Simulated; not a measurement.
Consider Ca2CuO3, space group Immm.

It takes space group Immm (No. 71, orthorhombic). The conventional cell has a = 3.259 Å, b = 3.779 Å, c = 12.239 Å, α = 90.00°, β = 90.00°, γ = 90.00°. Ca has 7 O at 2.33 to 2.50 Å nearest. Nearest to Cu lie 4 O at 1.89 to 1.96 Å. O has 1 Cu at 1.96 Å and 5 Ca at 2.33 to 2.50 Å nearest. O has 2 Cu at 1.89 Å and 4 Ca at 2.45 Å nearest. Farther neighbours and most contacts between anions are not listed.

```cif
data_structure
_symmetry_space_group_name_H-M 'P 1'
_symmetry_Int_Tables_number 1
_cell_length_a 6.6086
_cell_length_b 13.2172
_cell_length_c 3.2590
_cell_angle_alpha 75.725
_cell_angle_beta 104.275
_cell_angle_gamma 44.364
_cell_volume 150.73
loop_
_atom_site_label
_atom_site_type_symbol
_atom_site_fract_x
_atom_site_fract_y
_atom_site_fract_z
_atom_site_occupancy
Ca1 Ca 0.85000 0.92500 0.50000 1
Ca2 Ca 0.85000 0.42500 0.50000 1
Ca3 Ca 0.15000 0.07500 0.50000 1
Ca4 Ca 0.15000 0.57500 0.50000 1
Cu5 Cu 0.50000 0.75000 0.50000 1
Cu6 Cu 0.50000 0.25000 0.50000 1
O7 O 0.66000 0.83000 0.50000 1
O8 O 0.66000 0.33000 0.50000 1
O9 O 0.34000 0.17000 0.50000 1
O10 O 0.34000 0.67000 0.50000 1
O11 O 0.00000 0.00000 0.00000 1
O12 O 0.00000 0.50000 0.00000 1
```

Computed with an electronic-structure code: LDA with U = 4.8 eV on Cu d; plane-wave spin-polarised DFT, collinear, default PAW files, self-consistent single point. Settings: cutoff 420 eV, 12×6×12 k-mesh, Fermi-Dirac occupations, smearing width 0.05 eV, search for lower states off, initial order antiferro q=(0,1/2,1/2) +-, supercell matrix ([1, 0, 0], [0, 2, 0], [0, 1, 1]), start orbitals matrices of the lowest run so far, PAW set soft 2, starting moments 0 0 0 0 1 -1 0 0 0 0 0 0 μB. Functional: LDA with U = 4.8 eV on Cu d. The cell is a database entry; whether it is the phase that this substance takes at low temperature was not checked, so the results belong to this structure alone. The program's own search for lower states was off in the run that this rests on.

Question: What does the calculation give for the site moment?

Opposed moments of equal size cancel, so the cell has no net moment. Symmetry leaves 4 kinds of site among the 12 atoms, and equivalent atoms carry values of equal size. Of the site moment by atom, the largest in size is 0.379 μB, on Cu5.

Site moment by atom:

| atom | site moment (μB) |
| --- | --- |
| Ca1 | 0.003 |
| Ca2 | -0.003 |
| Ca3 | -0.003 |
| Ca4 | 0.003 |
| Cu5 | 0.379 |
| Cu6 | -0.379 |
| O7 | 0.071 |
| O8 | -0.071 |
| O9 | -0.071 |
| O10 | 0.071 |
| O11 | 0.000 |
| O12 | 0.000 |

Measured cost: 75 s on 4 threads of Arm Neoverse V2, shared host (SCF, LDA+U, spin-polarised, Ca2CuO3, 12 atoms, k-mesh 12×6×12, cutoff 420 eV).

[Logs and program files are shortened in this print: banners, set-up blocks, solver, clock and traceback lines can be left out without a mark of their own.]

[Logs are printed without paths, hosts, clocks, repeated set-up lines and the standing remarks that a program may print on its own settings, such as how far it seeks lower states.]

[Hosts, paths, dates, database ids (printed as entryN), source tags and the programs' standing remarks are cut or masked in the printed files.]

[Where a cell is said to come from a database of computed structures, the database is the Materials Project.]
